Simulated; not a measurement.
**G0W0 on several functionals: ZrO2 (P2_1/c)**

How much of the starting functional survives in the G0W0 gap of ZrO2 (P2_1/c)?

Main program and level: unnamed code; G0W0 on several functionals, plane waves, PAW.

In doubt: masses and optical values from hybrid runs of this build are listed as unsure (steps 3, 4), which bears on the screening that GW takes from such a start.

## (1) The starting structure

It takes space group P2_1/c (No. 14, monoclinic). Conventional cell: a = 5.149 Å, b = 5.202 Å, c = 5.323 Å, α = 90.00°, β = 99.16°, γ = 90.00°. Nearest to Zr lie 7 O at 2.05 to 2.27 Å. O has 4 Zr at 2.15 to 2.27 Å nearest. O has 3 Zr at 2.05 to 2.16 Å nearest. Farther neighbours and most contacts between anions are not listed.

Structure file:

```cif
data_structure
_symmetry_space_group_name_H-M 'P2_1/c'
_symmetry_Int_Tables_number 14
_cell_length_a 5.1487
_cell_length_b 5.2023
_cell_length_c 5.3231
_cell_angle_alpha 90.000
_cell_angle_beta 99.164
_cell_angle_gamma 90.000
_cell_volume 140.76
loop_
_atom_site_label
_atom_site_type_symbol
_atom_site_symmetry_multiplicity
_atom_site_Wyckoff_symbol
_atom_site_fract_x
_atom_site_fract_y
_atom_site_fract_z
_atom_site_occupancy
Zr1 Zr 4 e 0.27620 0.03970 0.20900 1
O1 O 4 e 0.44900 0.75590 0.47920 1
O2 O 4 e 0.06940 0.33150 0.34630 1
```

The cell and positions come from the Crystallography Open Database and are kept as given unless a step says otherwise.

## (2) G0W0 on LDA

Now the one-shot GW correction: screening in the RPA, then the self-energy of the levels asked for. This step takes hard PAW files.

This step: G0W0 on LDA, plane waves, PAW.

File input.yaml:

```yaml
crystal:
  lattice:
    - [5.1487, 0.0, 0.0]
    - [0.0, 5.2023, 0.0]
    - [-0.8477618041, 0.0, 5.2551587544]
  atoms:
    - { symbol: Zr, position: [0.2762, 0.0397, 0.209] }
    - { symbol: Zr, position: [0.7238, 0.5397, 0.291] }
    - { symbol: Zr, position: [0.7238, 0.9603, 0.791] }
    - { symbol: Zr, position: [0.2762, 0.4603, 0.709] }
    - { symbol: O, position: [0.449, 0.7559, 0.4792] }
    - { symbol: O, position: [0.551, 0.2559, 0.0208] }
    - { symbol: O, position: [0.551, 0.2441, 0.5208] }
    - { symbol: O, position: [0.449, 0.7441, 0.9792] }
    - { symbol: O, position: [0.0694, 0.3315, 0.3463] }
    - { symbol: O, position: [0.9306, 0.8315, 0.1537] }
    - { symbol: O, position: [0.9306, 0.6685, 0.6537] }
    - { symbol: O, position: [0.0694, 0.1685, 0.8463] }
kpoints:
  mp_grid: { grid: [4, 4, 4] }
hamiltonian:
  xc: lda
  pseudopotentials: { kind: paw, source: dft }
scf:
  occupations: { method: fixed }
gw:
  n_empty_bands: 972
  ecut_chi: 210.0
  qp_bands: [v4, c4]
  qp_kpoints: band_edges
  screening: { model: contour_deformation }
```

Started as:

```bash
$ dft run input.yaml --threads 32 --pin off --max-ram 129024MiB --backend cuda --events-out ev --progress --plain --runs-dir out --devices 1 --max-vram 157GiB  # rebuilt from the run's record
```

Numbers of over 12 decimals in the logs are rounded to 6 here.

What it wrote:

```text
GPUs: using 1 of 1 available (devices: 1).
Engine: dft, aarch64-unknown-linux-gnu
Pseudopotentials: kind: paw
Pseudopotential: Zr, paw, valence charge 12, recommended cutoff 420 eV (normal), Zr.paw
Pseudopotential: O, paw, valence charge 6, recommended cutoff 930 eV (normal), O.paw
Functional definition: SPW92
  exchange = slater_x
  correlation = pw_c
[...]
Crystal: 12 atoms, lattice volume = 140.760 Å³
Basis set: ecut = 930 eV, 9099 PW (Γ)
Bands: 60, of which v1, the nominal top of the filled ones, is band 48 counted from 1 (47 counted from 0)
Symmetry: 4 space group operations
Space group: P21/c (ITA 14), of the structure as read, at distance tolerance 5.2e-5 Å
k-points: 30 of 64
Non-local potential: Zr, projectors of the file, l = 0: 3, l = 1: 3, l = 2: 3, l = 3: 2
Non-local potential: O, projectors of the file, l = 0: 2, l = 1: 2, l = 2: 1
PAW form: soft (Blöchl's): semilocal exchange-correlation on the pseudo side does not see the compensation charge
PAW frozen core: Zr, regenerated for the run's functional, and the local potential with it (the file was generated under x = pbe(κ = 0.804, μ = 0.219515), c = pbe(β = 0.066725))
PAW frozen core: O, regenerated for the run's functional, and the local potential with it (the file was generated under x = pbe(κ = 0.804, μ = 0.219515), c = pbe(β = 0.066725))
PAW one-centre angular grid: Zr, 590 points (default); XC on 64 Gauss nodes
PAW one-centre angular grid: O, 110 points (default); XC on 64 Gauss nodes
Initial density: superposition of atomic densities (chi_scale 0.1, normalization cell, long waves kept (reshape's long-wave potential 0.02 eV rms))
Initial wavefunctions: pseudopotential atomic-orbital guess
[...]
Functional: x = slater, c = lda
SCF iter   1: F=—  HF=-20778.100298 eV  |F-HF|=—  |Δ(HF+E_count)|=         —  Δρ=5.31e-2  dr2=3.58e0  ethr=3.10e-3  ⟨swp⟩=3.3  Hψ=5070  notcnv=0  defer=255
preconditioner: auto → Resta (q_TF=auto, 2.560 Å⁻¹)  ε∞=4.1  [insulator: Δε(μ)=3.510 eV  Ē_g=16.695 eV  n_scr=34 (ndim 8)  ℏωp=29.4 eV  f_vac=0.000  ε∞_Penn≈4.1]
SCF iter   2: F=—  HF=-20777.319818 eV  |F-HF|=—  |Δ(HF+E_count)|=   7.80e-1  Δρ=3.10e-2  dr2=1.11e0  ethr=3.10e-3  ⟨swp⟩=2.8  Hψ=2983  notcnv=0  defer=244
SCF iter   3: F=—  HF=-20777.102100 eV  |F-HF|=—  |Δ(HF+E_count)|=   2.18e-1  Δρ=1.73e-2  dr2=4.23e-1  ethr=1.16e-3  ⟨swp⟩=3.1  Hψ=2893  notcnv=0  defer=287
SCF iter   4: F=—  HF=-20777.013806 eV  |F-HF|=—  |Δ(HF+E_count)|=   8.83e-2  Δρ=3.88e-3  dr2=1.65e-2  ethr=4.41e-4  ⟨swp⟩=2.0  Hψ=2958  notcnv=0  defer=299
SCF iter   5: F=—  HF=-20777.013628 eV  |F-HF|=—  |Δ(HF+E_count)|=   1.78e-4  Δρ=2.00e-3  dr2=4.70e-3  ethr=1.72e-5  ⟨swp⟩=2.3  Hψ=2772  notcnv=0  defer=300
SCF iter   6: F=—  HF=-20777.012791 eV  |F-HF|=—  |Δ(HF+E_count)|=   8.37e-4  Δρ=5.77e-4  dr2=4.79e-4  ethr=4.89e-6  ⟨swp⟩=2.0  Hψ=2577  notcnv=0  defer=300
SCF iter   7: F=—  HF=-20777.012857 eV  |F-HF|=—  |Δ(HF+E_count)|=   6.52e-5  Δρ=1.51e-4  dr2=2.30e-5  ethr=4.99e-7  ⟨swp⟩=2.0  Hψ=2275  notcnv=0  defer=265
SCF iter   8: F=—  HF=-20777.012856 eV  |F-HF|=—  |Δ(HF+E_count)|=   5.29e-7  Δρ=3.32e-5  dr2=1.41e-6  ethr=2.39e-8  ⟨swp⟩=2.6  Hψ=3200  notcnv=0  defer=243
SCF iter   9: F=-20777.012856 eV  HF=-20777.012856 eV  |F-HF|=3.55e-9  |Δ(HF+E_count)|=   5.76e-8  Δρ=4.67e-6  dr2=3.00e-8  ethr=1.04e-10  ⟨swp⟩=11.5  Hψ=8485  notcnv=0
SCF 1 converged in 9 iterations: F = -20777.012856 eV  dr2 = 3.00e-8
  greatest PAW one-centre occupation: 0.955 electrons in one spin orbital (limit 2), on the Zr atom at site 3 (counted from 0), in its partial waves of l = 0
[...]
NSCF: frozen V_eff on 30 k-points, pencils in batches of 32, up to order 240
the band table was solved once the SCF had ended and its energy, with any forces and stress, was formed, with the checks that follow a solve (6689 applications of the Hamiltonian). They found nothing against the state; the energy, forces and stress were not computed again (output.eigenvalues in the input reference)
[...]
NSCF: frozen V_eff on 30 k-points
G₀W₀ screening: q 1/30
[... further progress lines ...]
[...]
NSCF: frozen V_eff on 1 k-points
[...]
NSCF: frozen V_eff on 1 k-points
SCF converged after 9 iterations
[...]
21    52     14.7419   -11.8187    -5.4697   -18.4199  0.7874    15.8893    15.8734  root
    22    45      9.2329   -25.9000     4.2639   -20.8974  0.7531     8.4872     8.4943  root
    22    46      9.2564   -25.6884     4.2093   -20.7802  0.7497     8.5510     8.5575  root
    22    47      9.4931   -25.7220     4.2270   -20.8054  0.7472     8.7970     8.8035  root
    22    48      9.9756   -25.6932     4.2445   -20.7761  0.7439     9.2970     9.3031  root
    22    49     13.6779   -11.1196    -5.1138   -17.2966  0.8004    14.7526    14.7411  root
    22    50     14.1995   -11.1060    -5.4221   -17.6440  0.7954    15.3296    15.3153  root
    22    51     14.6609   -11.4491    -5.4605   -18.0344  0.7926    15.8006    15.7857  root
    22    52     14.8236   -11.4008    -5.6480   -18.2048  0.7895    15.9966    15.9795  root
    23    45      9.1191   -25.4528     4.2330   -20.4988  0.7507     8.3911     8.3981  root
    23    46      9.1191   -25.4528     4.2330   -20.4988  0.7507     8.3911     8.3981  root
    23    47      9.5877   -25.4921     4.2430   -20.5545  0.7451     8.8863     8.8931  root
    23    48      9.5877   -25.4921     4.2430   -20.5545  0.7451     8.8863     8.8931  root
    23    49     13.8242   -11.0171    -5.2399   -17.3419  0.7993    14.9215    14.9091  root
    23    50     13.8242   -11.0171    -5.2399   -17.3419  0.7993    14.9215    14.9091  root
    23    51     14.8917   -11.8890    -5.4406   -18.4620  0.7887    16.0397    16.0240  root
    23    52     14.8917   -11.8890    -5.4406   -18.4620  0.7887    16.0397    16.0240  root
    24    45      9.2035   -25.3870     4.2254   -20.4616  0.7464     8.4965     8.5035  root
    24    46      9.4052   -25.8741     4.1733   -21.0084  0.7522     8.7067     8.7128  root
    24    47      9.4612   -25.5475     4.1999   -20.6457  0.7480     8.7527     8.7594  root
    24    48      9.7177   -25.1835     4.2332   -20.2713  0.7419     9.0321     9.0388  root
    24    49     13.9199   -11.5283    -5.0365   -17.6155  0.7964    14.9819    14.9705  root
    24    50     14.1503   -11.1232    -5.2859   -17.5030  0.7985    15.2571    15.2441  root
    24    51     14.6612   -11.3400    -5.5225   -17.9944  0.7919    15.8086    15.7930  root
[...]
29    45      9.0511   -25.4324     4.1278   -20.6000  0.7514     8.3397     8.3464  root
    29    46      9.0511   -25.4324     4.1278   -20.6000  0.7514     8.3397     8.3464  root
    29    47      9.3629   -25.7630     4.2314   -20.8209  0.7500     8.6454     8.6523  root
    29    48      9.3629   -25.7630     4.2314   -20.8209  0.7500     8.6454     8.6523  root
    29    49     14.0544   -11.0745    -5.1805   -17.3205  0.7972    15.1323    15.1200  root
    29    50     14.0544   -11.0745    -5.1805   -17.3205  0.7972    15.1323    15.1200  root
    29    51     14.6009   -10.9031    -5.4960   -17.5182  0.7959    15.7347    15.7200  root
    29    52     14.6009   -10.9031    -5.4960   -17.5182  0.7959    15.7347    15.7200  root
```

The job ended after 100 s (1 × NVIDIA GB200 with 32 threads of Arm Neoverse V2, shared host; peak memory 9.9 GiB).

In the SCF lines HF is the Harris–Foulkes energy and dr2 the Hartree energy of the density residual, in eV; the loop may stop once dr2 is under the threshold and the program's other checks hold. Hψ counts applications of the Hamiltonian.

This step gave:

```yaml
bands_summed: 1020
rpa_eps_infinity_on_this_mesh_eigenvalues: 4.845, 5.288, 5.304
plane_waves_in_the_screening_matrix: 973
q_points_in_the_mesh: 64
g0w0_gap_on_the_mesh: 5.285 eV
k_of_the_valence_top: 0, 0, 0
k_of_the_conduction_bottom: -0.5, 0, 0
starting_gap_on_the_mesh: 3.555 eV
z_at_the_valence_top: 0.7423
z_at_the_conduction_bottom: 0.8016
least_direct_g0w0_gap_on_the_computed_points: 5.359 eV
```

The gap on the mesh goes from 3.56 eV to 5.28 eV, a correction of +1.73 eV. Between the two edge states, bare exchange in place of the xc potential would open the gap by 11.11 eV, and correlation takes back 9.38 eV.

## (3) G0W0 on HSE06

One-shot GW remembers its start. Another functional's orbitals and levels show by how much.

This step: G0W0 on HSE06, plane waves, PAW.

input.yaml, as its differences from that of step 2:

```diff
@@ -21,3 +21,3 @@
 hamiltonian:
-  xc: lda
+  xc: hse06
   pseudopotentials: { kind: paw, source: dft }
```

What it wrote:

```text
GPUs: using 1 of 1 available (devices: 1).
[...]
davidson cushion auto → on  (no smearing: the cushion is to keep the highest requested band from converging to the state above it; pin scf.eigensolver.cushion to override)
[...]
Crystal: 12 atoms, lattice volume = 140.760 Å³
Basis set: ecut = 930 eV, 9099 PW (Γ)
Bands: 60, of which v1, the nominal top of the filled ones, is band 48 counted from 1 (47 counted from 0)
[... 1 set-up line as in the run before ...]
[...]
k-points: 30 of 64
[...]
SCF iter   1: F=—  HF=-21299.371189 eV  |F-HF|=—  |Δ(HF+E_count)|=         —  Δρ=5.75e-2  dr2=4.65e0  ethr=1.00e-1  ⟨swp⟩=3.3  Hψ=5335  notcnv=0
[...]
SCF iter   2: F=—  HF=-21298.765750 eV  |F-HF|=—  |Δ(HF+E_count)|=   6.05e-1  Δρ=4.10e-2  dr2=1.29e0  ethr=4.85e-3  ⟨swp⟩=3.8  Hψ=5232  notcnv=0
[...]
SCF iter   6: F=-21298.660463 eV  HF=-21298.660482 eV  |F-HF|=1.95e-5  |Δ(HF+E_count)|=   3.99e-3  Δρ=5.25e-4  dr2=1.89e-4  ethr=2.62e-5  ⟨swp⟩=3.0  Hψ=4395  notcnv=0
SCF 1 stopped early in 6 iterations: F = -21298.660463 eV  dr2 = 1.89e-4
[...]
Exchange kernel: α = 0.2500, screened, ω = 0.2079 Å⁻¹, Wigner–Seitz truncation, v(0) = 1045.9460 eV·Å³, q-mesh 4×4×4, nearest image of the exchange supercell L = 20.59 Å, pair-density grid 36×36×36, without the augmentation charges, whose exchange is taken in its separable form by FFT convolution over the k-point mesh (sized by the pseudopotential files, 54×54×54 at the most), smooth part of the exact exchange by density-matrix convolution in up to 33.34 GiB of GPU memory as planned if the GPU has room (build and FFT work areas not counted)
Frozen-core exchange: fock
SCF iter   1: F=—  HF=-21307.319179 eV  |F-HF|=—  |Δ(HF+E_count)|=         —  Δρ=1.39e-2  dr2=4.24e-1  ethr=1.96e-6  ⟨swp⟩=7.3  Hψ=10850  notcnv=0
[...]
SCF iter   2: F=—  HF=-21307.180548 eV  |F-HF|=—  |Δ(HF+E_count)|=   1.39e-1  Δρ=3.46e-3  dr2=1.80e-2  ethr=1.96e-6  ⟨swp⟩=6.0  Hψ=8066  notcnv=0
[...]
hybrid outer 1: dexx = +6.410e-2 eV, tail = 3.38e-5 eV
[...]
SCF 3 converged in 5 iterations: F = -21307.233938 eV  dr2 = 2.45e-8
[...]
hybrid outer 2: dexx = +1.646e-6 eV, tail = 5.17e-8 eV, Δε = 1.54e-3 eV (about 6.36e-5 eV left of the loop's levels)
[...]
21    52     15.8168   -11.3769    -5.0534   -16.9195  0.8204    16.3077    16.3059  root
    22    45      8.4935   -26.0226     3.8914   -21.9193  0.7884     8.2812     8.2816  root
    22    46      8.5317   -25.8757     3.8645   -21.8262  0.7861     8.3464     8.3467  root
    22    47      8.7995   -25.8722     3.8862   -21.8092  0.7839     8.6224     8.6227  root
    22    48      9.3099   -25.8573     3.9112   -21.7864  0.7816     9.1500     9.1503  root
    22    49     14.6820   -10.5449    -4.8033   -15.7878  0.8310    15.1230    15.1217  root
    22    50     15.2510   -10.6545    -5.0288   -16.1404  0.8267    15.7096    15.7080  root
    22    51     15.7188   -11.0077    -5.0524   -16.5360  0.8246    16.1964    16.1946  root
[...]
29    49     15.0909   -10.4812    -4.8617   -15.7727  0.8286    15.5221    15.5208  root
    29    50     15.0909   -10.4812    -4.8617   -15.7727  0.8286    15.5221    15.5208  root
    29    51     15.6609   -10.4485    -5.0860   -15.9835  0.8273    16.1114    16.1098  root
    29    52     15.6609   -10.4485    -5.0860   -15.9835  0.8273    16.1114    16.1098  root
```

Run time: 6.4 min. Hardware: 1 × NVIDIA GB200 with 32 threads; peak memory 11 GiB; 17 min of CPU time.

This step gave:

```
bands summed                                 : 1020
RPA ε∞ on this mesh (eigenvalues)            : 3.799, 4.058, 4.088
plane waves in the screening matrix          : 973
q-points in the mesh                         : 64
G0W0 gap on the mesh                         : 5.808 eV
k of the valence top                         : 0, 0, 0
k of the conduction bottom                   : -0.5, 0, 0
starting gap on the mesh                     : 5.219 eV
Z at the valence top                         : 0.7804
Z at the conduction bottom                   : 0.8318
least direct G0W0 gap on the computed points : 5.887 eV
```

Against the run with 4×4×4 mesh, 972 empty bands, screening to 210 eV, hard PAW files on LDA, the gap moves by +0.52 eV, while the start moved by +1.66 eV.

## (4) G0W0 on PBE0

This step: G0W0 on PBE0, plane waves, PAW.

input.yaml, as its differences from that of step 3:

```diff
@@ -21,3 +21,3 @@
 hamiltonian:
-  xc: hse06
+  xc: pbe0
   pseudopotentials: { kind: paw, source: dft }
```

What it wrote:

```text
GPUs: using 1 of 1 available (devices: 1).
[...]
Crystal: 12 atoms, lattice volume = 140.760 Å³
Basis set: ecut = 930 eV, 9099 PW (Γ)
Bands: 60, of which v1, the nominal top of the filled ones, is band 48 counted from 1 (47 counted from 0)
[... 1 set-up line as in the run before ...]
[...]
k-points: 30 of 64
[...]
22    49     15.0574   -10.5208    -4.6898   -15.3783  0.8398    15.2253    15.2251  root
    22    50     15.6314   -10.6337    -4.9062   -15.7275  0.8358    15.8192    15.8190  root
    22    51     16.1006   -10.9864    -4.9283   -16.1217  0.8340    16.3079    16.3076  root
[...]
29    49     15.4677   -10.4474    -4.7457   -15.3527  0.8377    15.6274    15.6272  root
    29    50     15.4677   -10.4474    -4.7457   -15.3527  0.8377    15.6274    15.6272  root
    29    51     16.0385   -10.4150    -4.9595   -15.5572  0.8366    16.2214    16.2211  root
    29    52     16.0385   -10.4150    -4.9595   -15.5572  0.8366    16.2214    16.2211  root
```

Wall time 6.4 min (1 × NVIDIA GB200 with 32 threads); peak memory 11 GiB.

This step gave:

- bands summed: 1020
- RPA ε∞ on this mesh (eigenvalues): 3.611, 3.841, 3.872
- plane waves in the screening matrix: 973
- G0W0 gap on the mesh: 6.037 eV
- k of the valence top: 0, 0, 0
- k of the conduction bottom: -0.5, 0, 0
- starting gap on the mesh: 5.982 eV
- least direct G0W0 gap on the computed points: 6.117 eV

Against the run with 4×4×4 mesh, 972 empty bands, screening to 210 eV, hard PAW files on HSE06, the gap moves by +0.23 eV, while the start moved by +0.76 eV.

## (5) Side by side

All on the 4×4×4 mesh with 972 empty bands and screening to 210 eV. Times are wall times on 1 × NVIDIA GB200 with 32 threads of Arm Neoverse V2, shared host, good to a factor of about two.

| start | starting gap (eV) | shift (eV) | G0W0 gap (eV) | RPA ε∞ (harmonic mean) | Z (valence, conduction) | time |
| --- | --- | --- | --- | --- | --- | --- |
| LDA | 3.56 | +1.73 | 5.28 | 5.14 | 0.74, 0.80 | 100 s |
| HSE06 | 5.22 | +0.59 | 5.81 | 3.98 | 0.78, 0.83 | 6.4 min |
| PBE0 | 5.98 | +0.05 | 6.04 | 3.77 | 0.79, 0.84 | 6.4 min |

The parts of the quasiparticle energy at the two band edges (eV; QP = start + Σx + Σc − Vxc):

| run | edge | start | Σx | Σc | Vxc | Z | QP |
| --- | --- | --- | --- | --- | --- | --- | --- |
| LDA | valence top | 10.07 | -25.64 | 4.26 | -20.72 | 0.74 | 9.40 |
| LDA | conduction bottom | 13.62 | -10.99 | -5.12 | -17.18 | 0.80 | 14.69 |
| HSE06 | valence top | 9.41 | -25.81 | 3.93 | -21.73 | 0.78 | 9.26 |
| HSE06 | conduction bottom | 14.63 | -10.47 | -4.80 | -15.71 | 0.83 | 15.07 |
| PBE0 | valence top | 9.02 | -25.81 | 3.79 | -22.14 | 0.79 | 9.13 |
| PBE0 | conduction bottom | 15.01 | -10.45 | -4.69 | -15.30 | 0.84 | 15.17 |

For a hybrid start, Vxc holds its share of exact exchange.

## (6) Results

| Quantity | Value |
| --- | --- |
| G0W0@LDA | 5.28 eV (start 3.56 eV) |
| G0W0@HSE06 | 5.81 eV (start 5.22 eV) |
| G0W0@PBE0 | 6.04 eV (start 5.98 eV) |
| known limits | not at the basis limit; no spin-orbit coupling |

What this shows: The starting gaps span 2.43 eV and the G0W0 gaps 0.75 eV. Between LDA and PBE0, 0.75 eV of the 2.43 eV survives, 31 %. PBE0 screens less than LDA (ε∞ 3.77 against 5.14). Of the 0.75 eV by which its G0W0 gap is higher, the correlation part gives +0.90 eV, and exchange with the one-particle terms, which follow the orbitals, −0.15 eV. The smallest correction, +0.05 eV, is on PBE0, the start nearest to reproducing itself. Bands and cutoff are finite, so the gap is not at the basis limit. The miss can reach some tenths of an eV and take either sign; the mesh is an error of its own. The many-body steps are scalar-relativistic: spin-orbit coupling is not in them.

[Paths, hosts, dates, memory and timing lines, banners, echoed tables and standing remarks are left out of the program output.]

[Logs are printed without paths, hosts, clocks, repeated set-up lines and the standing remarks that a program may print on its own settings, such as how far it seeks lower states.]

[Runs of the session that timed out or met a known fault of the program may be left out.]

[Cells called generated may have been cut or substituted from an entry of the Crystallography Open Database or the Materials Project.]

[Hosts, paths, dates, database ids (printed as entryN), source tags and the programs' standing remarks are cut or masked in the printed files.]
